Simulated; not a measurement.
# Starting-point dependence of the GW gap of CeO2 (Fm-3m), part 2 of 2

How much of the starting functional survives in the G0W0 gap of CeO2 (Fm-3m)?

G0W0 on several functionals, plane waves, PAW. Known limits of the many-body steps: not at the basis limit; f levels unsure; no spin polarisation; f levels unsure; no spin-orbit coupling.

So far. Step 3 (G0W0 on PBEsol): Against the run with 6×6×6 mesh, 89 empty bands, screening to 100 eV, PAW set soft_1 files on LDA, the gap moves by +0.15 eV, while the start moved by +0.03 eV. Step 4 (G0W0 on PBE): Against the run with 6×6×6 mesh, 89 empty bands, screening to 100 eV, PAW set soft_1 files on PBEsol, the gap moves by −0.04 eV.

In doubt: the elements are of a kind flagged for part-filled d or f shells, though by formal charges that shell is empty here, so the flag may not apply; masses and optical values from hybrid runs of this build are listed as unsure (steps 6, 7, 8), which bears on the screening that GW takes from such a start.

## Step 5: G0W0 on r2SCAN

This step: G0W0 on r2SCAN, plane waves, PAW; PAW set soft_1.

File input.yaml:

```yaml
crystal:
  lattice:
    - [0.0, 2.70365, 2.70365]
    - [2.70365, 0.0, 2.70365]
    - [2.70365, 2.70365, 0.0]
  atoms:
    - { symbol: Ce, position: [0.0, 0.0, 0.0] }
    - { symbol: O, position: [0.25, 0.25, 0.25] }
    - { symbol: O, position: [0.75, 0.75, 0.75] }
kpoints:
  mp_grid: { grid: [6, 6, 6] }
hamiltonian:
  xc: r2scan
  pseudopotentials: { kind: paw, paw: { folder: soft_1 } }
scf:
  occupations: { method: fixed }
gw:
  n_empty_bands: 89
  ecut_chi: 100
  qp_bands: [v2, c2]
  qp_kpoints: band_edges
  screening: { model: contour_deformation }
```

The run is started by

```console
dft run input.yaml --threads 3 --pin off --max-ram 92160MiB --backend cuda --events-out ev --progress --plain --runs-dir out --devices 1 --max-vram 13GiB
```

Numbers of over 12 decimals in the logs are rounded to 6 here.

What it wrote:

```text
GPUs: using 1 of 1 available (devices: 1).
[...]
GPU FFT provider: cuFFT
GPU libraries: cuBLAS 13.8.2, cuFFT 12.4.0, cuSOLVER 12.3.4
Crystal: 3 atoms, lattice volume = 39.526 Å³
Basis set: ecut = 500 eV, 965 PW (Γ), exchange–correlation on 120×120×120 points (64 copies of the dense FFT grid, shifted against one another)
Bands: 16, of which v1, the nominal top of the filled ones, is band 12 counted from 1 (11 counted from 0)
[...]
14    14     13.0156   -23.7565   -11.7576   -37.3396  0.5761    15.1107    14.8411  root ?
    15    11      9.7788   -25.9592     4.2970   -22.0547  0.6942    10.1672    10.1713  root
    15    12      9.8896   -26.2333     4.1149   -22.5703  0.6943    10.3365    10.3415  root
    15    13     12.8897   -23.3332   -11.2521   -36.4185  0.5871    14.9737    14.7228  root ?
    15    14     12.9852   -23.8121   -11.6750   -37.3187  0.5774    15.0858    14.8169  root ?
[key lines of the parts left out:]
SCF converged after 11 iterations
Free energy (F): -7732.933038 eV
Fermi energy:    10.455516 eV
```

Elapsed: 13 s, on 1 × NVIDIA H100 80GB HBM3 (shared by 6 runs) with 3 threads of AMD EPYC 7R13 (Zen 3), shared host; peak memory 1.1 GiB.

This step gave:

| Item | Value |
| --- | --- |
| bands summed | 101 |
| RPA ε∞ on this mesh (eigenvalues) | 6.716, 6.716, 6.716 |
| plane waves in the screening matrix | 89 |
| G0W0 gap on the mesh | 3.771 eV |
| k of the valence top | 0.1667, 0.3333, -0.5 |
| k of the conduction bottom | 0, 0, -0.5 |
| starting gap on the mesh | 2.340 eV |
| least direct G0W0 gap on the computed points | 3.862 eV |

Against the run with 6×6×6 mesh, 89 empty bands, screening to 100 eV, PAW set soft_1 files on PBE, the gap moves by −0.04 eV, while the start moved by +0.26 eV.

## Step 6: G0W0 on HSE06

This step: G0W0 on HSE06, plane waves, PAW; PAW set soft_1.

Edit input.yaml of step 5 so:

```diff
@@ -12,3 +12,3 @@
 hamiltonian:
-  xc: r2scan
+  xc: hse06
   pseudopotentials: { kind: paw, paw: { folder: soft_1 } }
```

What it wrote:

```text
GPUs: using 1 of 1 available (devices: 1).
[...]
davidson cushion auto → on  (no smearing: the cushion is to keep the highest requested band from converging to the state above it; pin scf.eigensolver.cushion to override)
[...]
GPU FFT provider: cuFFT
GPU libraries: cuBLAS 13.8.2, cuFFT 12.4.0, cuSOLVER 12.3.4
Crystal: 3 atoms, lattice volume = 39.526 Å³
Basis set: ecut = 420 eV, 749 PW (Γ)
[...]
1    13     14.0924   -23.0083   -10.5503   -35.0482  0.6366    15.6764    15.5820  root
     1    14     14.0924   -23.0083   -10.5503   -35.0482  0.6366    15.6764    15.5820  root
[...]
15    11      9.1836   -25.6246     4.2600   -21.9487  0.7499     9.7627     9.7677  root
    15    12      9.3218   -26.3500     3.8371   -23.2478  0.7473    10.0495    10.0566  root
    15    13     13.7534   -22.4534    -9.7674   -33.7236  0.6558    15.3405    15.2562  root
    15    14     13.8840   -23.1745   -10.2103   -34.9059  0.6444    15.4979    15.4050  root
[key lines of the parts left out:]
Free energy (F): -7718.910368 eV
Fermi energy:    9.897804 eV
```

Elapsed: 30 s, on 1 × NVIDIA H100 80GB HBM3 (shared by 6 runs) with 3 threads; peak memory 1.3 GiB; 38 s of CPU time.

This step gave:

| Property | Result |
| --- | --- |
| bands summed | 101 |
| RPA ε∞ on this mesh (eigenvalues) | 4.979, 4.979, 4.979 |
| plane waves in the screening matrix | 89 |
| G0W0 gap on the mesh | 4.609 eV |
| k of the valence top | 0.1667, 0.3333, -0.5 |
| k of the conduction bottom | 0, 0, -0.5 |
| starting gap on the mesh | 3.724 eV |
| least direct G0W0 gap on the computed points | 4.742 eV |

Against the run with 6×6×6 mesh, 89 empty bands, screening to 100 eV, PAW set soft_1 files on r2SCAN, the gap moves by +0.84 eV, while the start moved by +1.38 eV.

## Step 7: G0W0 on PBE0

This step: G0W0 on PBE0, plane waves, PAW; PAW set soft_1.

Edit input.yaml of step 6 so:

```diff
@@ -12,3 +12,3 @@
 hamiltonian:
-  xc: hse06
+  xc: pbe0
   pseudopotentials: { kind: paw, paw: { folder: soft_1 } }
```

What it wrote:

```text
GPUs: using 1 of 1 available (devices: 1).
[...]
GPU FFT provider: cuFFT
GPU libraries: cuBLAS 13.8.2, cuFFT 12.4.0, cuSOLVER 12.3.4
Crystal: 3 atoms, lattice volume = 39.526 Å³
Basis set: ecut = 420 eV, 749 PW (Γ)
Bands: 16, of which v1, the nominal top of the filled ones, is band 12 counted from 1 (11 counted from 0)
Symmetry: 48 space group operations
[...]
k-points: 16 of 216
[...]
1    13     14.4903   -23.0038   -10.1568   -34.5919  0.6638    15.9889    15.9215  root
     1    14     14.4903   -23.0038   -10.1568   -34.5919  0.6638    15.9889    15.9215  root
[...]
15    11      8.7971   -25.6346     4.1274   -22.3492  0.7670     9.6308     9.6389  root
    15    12      8.9342   -26.3528     3.7274   -23.6290  0.7647     9.9273     9.9379  root
    15    13     14.1451   -22.4254    -9.4021   -33.2449  0.6813    15.6208    15.5626  root
    15    14     14.2792   -23.1692    -9.8329   -34.4538  0.6707    15.7965    15.7309  root
[key lines of the parts left out:]
Free energy (F): -7717.915726 eV
Fermi energy:    9.514943 eV
```

It took 32 s on 1 × NVIDIA H100 80GB HBM3 (shared by 6 runs) with 3 threads; peak memory 1.4 GiB; 42 s of CPU time.

Numbers from this step:

| Quantity | Value |
| --- | --- |
| bands summed | 101 |
| RPA ε∞ on this mesh (eigenvalues) | 4.604, 4.604, 4.604 |
| plane waves in the screening matrix | 89 |
| G0W0 gap on the mesh | 5.017 eV |
| k of the valence top | 0.1667, 0.3333, -0.5 |
| k of the conduction bottom | 0, 0, -0.5 |
| starting gap on the mesh | 4.494 eV |
| least direct G0W0 gap on the computed points | 5.162 eV |

Against the run with 6×6×6 mesh, 89 empty bands, screening to 100 eV, PAW set soft_1 files on HSE06, the gap moves by +0.41 eV, while the start moved by +0.77 eV.

## Step 8: G0W0 on Hartree-Fock

This step: G0W0 on Hartree-Fock, plane waves, PAW; PAW set soft_1.

Edit input.yaml of step 7 so:

```diff
@@ -12,3 +12,3 @@
 hamiltonian:
-  xc: pbe0
+  xc: hf
   pseudopotentials: { kind: paw, paw: { folder: soft_1 } }
```

What it wrote:

```text
GPUs: using 1 of 1 available (devices: 1).
[...]
GPU FFT provider: cuFFT
GPU libraries: cuBLAS 13.8.2, cuFFT 12.4.0, cuSOLVER 12.3.4
Crystal: 3 atoms, lattice volume = 39.526 Å³
Basis set: ecut = 420 eV, 749 PW (Γ)
Bands: 16, of which v1, the nominal top of the filled ones, is band 12 counted from 1 (11 counted from 0)
Symmetry: 48 space group operations
[...]
k-points: 16 of 216
[...]
1    13     21.9830   -10.7899    -3.6745   -10.7951  0.8996    18.3453    18.3138  root
     1    14     21.9830   -10.7899    -3.6745   -10.7951  0.8996    18.3453    18.3138  root
[...]
15    11      5.7775   -25.8456     3.2598   -25.8400  0.8757     9.0029     9.0317  root
    15    12      6.3292   -26.2854     3.2282   -26.2756  0.8766     9.5205     9.5476  root
    15    13     21.1629   -12.3022    -3.6112   -12.3054  0.8970    17.5856    17.5549  root
    15    14     22.3858   -20.3770    -5.0180   -20.3783  0.8719    17.4543    17.3691  root
[key lines of the parts left out:]
Free energy (F): -7624.557054 eV
Fermi energy:    6.733304 eV
```

Wall time 44 s (1 × NVIDIA H100 80GB HBM3 (shared by 6 runs) with 3 threads); peak memory 1.4 GiB.

This step gave:

```yaml
bands_summed: 101
rpa_eps_infinity_on_this_mesh_eigenvalues: 2.449, 2.449, 2.449
plane_waves_in_the_screening_matrix: 89
g0w0_gap_on_the_mesh: 7.152 eV
k_of_the_valence_top: 0, 0.1667, -0.1667
k_of_the_conduction_bottom: 0, 0, -0.5
starting_gap_on_the_mesh: 14.20 eV
least_direct_g0w0_gap_on_the_computed_points: 7.502 eV
```

Against the run with 6×6×6 mesh, 89 empty bands, screening to 100 eV, PAW set soft_1 files on PBE0, the gap moves by +2.13 eV, while the start moved by +9.70 eV.

## Step 9: Side by side

All on the 6×6×6 mesh with 89 empty bands and screening to 100 eV. Times are wall times on 1 × NVIDIA H100 80GB HBM3 (shared by 6 runs) with 3 threads of AMD EPYC 7R13 (Zen 3), shared host, good to a factor of about two.

```tsv
start	starting gap (eV)	shift (eV)	G0W0 gap (eV)	RPA ε∞ (harmonic mean)	Z (valence, conduction)	time
LDA	2.04	+1.66	3.70	7.86	0.69, 0.59	8.4 s
PBEsol	2.07	+1.78	3.85	7.76	0.69, 0.59	16 s
PBE	2.08	+1.73	3.81	7.65	0.69, 0.58	16 s
r2SCAN	2.34	+1.43	3.77	6.72	0.71, 0.60	13 s
HSE06	3.72	+0.88	4.61	4.98	0.76, 0.66	30 s
PBE0	4.49	+0.52	5.02	4.60	0.77, 0.69	32 s
Hartree-Fock	14.20	−7.04	7.15	2.45	0.88, 0.88	44 s
```

How the two edges are built up, in eV (the quasiparticle level is the starting level plus Σx plus Σc less Vxc):

```tsv
run	edge	start	Σx	Σc	Vxc	Z	QP
LDA	valence top	10.24	-26.26	3.36	-23.42	0.69	10.77
LDA	conduction bottom	12.40	-23.16	-11.71	-36.94	0.59	14.47
PBEsol	valence top	10.47	-26.23	3.44	-23.15	0.69	10.83
PBEsol	conduction bottom	12.66	-23.13	-11.48	-36.62	0.59	14.67
PBE	valence top	10.62	-26.31	3.47	-23.22	0.69	10.99
PBE	conduction bottom	12.81	-23.20	-11.46	-36.65	0.58	14.80
r2SCAN	valence top	10.46	-26.31	3.97	-22.76	0.71	10.88
r2SCAN	conduction bottom	12.80	-23.17	-10.96	-35.99	0.60	14.65
```

 Where G0W0 reorders the edges (LDA, PBEsol and PBE), the two states listed lie further apart at the start than the starting gap.

## Step 10: Summary of results

| Quantity | Value |
| --- | --- |
| G0W0@LDA | 3.70 eV (start 2.04 eV) |
| G0W0@PBEsol | 3.85 eV (start 2.07 eV) |
| G0W0@PBE | 3.81 eV (start 2.08 eV) |
| G0W0@r2SCAN | 3.77 eV (start 2.34 eV) |
| G0W0@HSE06 | 4.61 eV (start 3.72 eV) |
| G0W0@PBE0 | 5.02 eV (start 4.49 eV) |
| G0W0@Hartree-Fock | 7.15 eV (start 14.20 eV) |
| known limits | not at the basis limit; f levels unsure; no spin polarisation; f levels unsure; no spin-orbit coupling |

**Reading.** The starting gaps span 12.16 eV and the G0W0 gaps 3.45 eV. Between LDA and Hartree-Fock, 3.45 eV of the 12.16 eV survives, 28 %. The order is not kept throughout: r2SCAN starts 0.26 eV above PBE and ends 0.04 eV below it, so orbitals matter beside the gap. Hartree-Fock screens less than LDA (ε∞ 2.45 against 7.86). Of the 3.45 eV by which its G0W0 gap is higher, the correlation part gives +7.39 eV, and exchange with the one-particle terms, which follow the orbitals, −3.94 eV. On Hartree-Fock the correction is negative: that start lies above its own G0W0 value. The smallest correction, +0.52 eV, is on PBE0, the start nearest to reproducing itself. Bands and cutoff are finite, so the gap is not at the basis limit. The miss can reach some tenths of an eV and take either sign; the mesh is an error of its own. Empty 4f levels lie among the conduction bands. Their place in the start is unsure; it enters the screening, and the edge itself where they lie low. The runs have no spin polarisation. For a closed low-spin shell that is the natural state; where a d or f shell is open it is a constraint, and the gap is then not the crystal's own. The compound holds f electrons or empty f levels, where one-shot G0W0 is unsure. The many-body steps are scalar-relativistic: spin-orbit coupling is not in them. The program marks a band-edge row as in doubt, so the gap is less sure than its digits.

[Paths, hosts, dates, memory and timing lines, banners, echoed tables and standing remarks are left out of the program output.]

[Logs are printed without paths, hosts, clocks, repeated set-up lines and the standing remarks that a program may print on its own settings, such as how far it seeks lower states.]

[Runs of the session that timed out or met a known fault of the program may be left out.]

[Cells called generated may have been cut or substituted from an entry of the Crystallography Open Database or the Materials Project.]

[Hosts, paths, dates, database ids (printed as entryN), source tags and the programs' standing remarks are cut or masked in the printed files.]
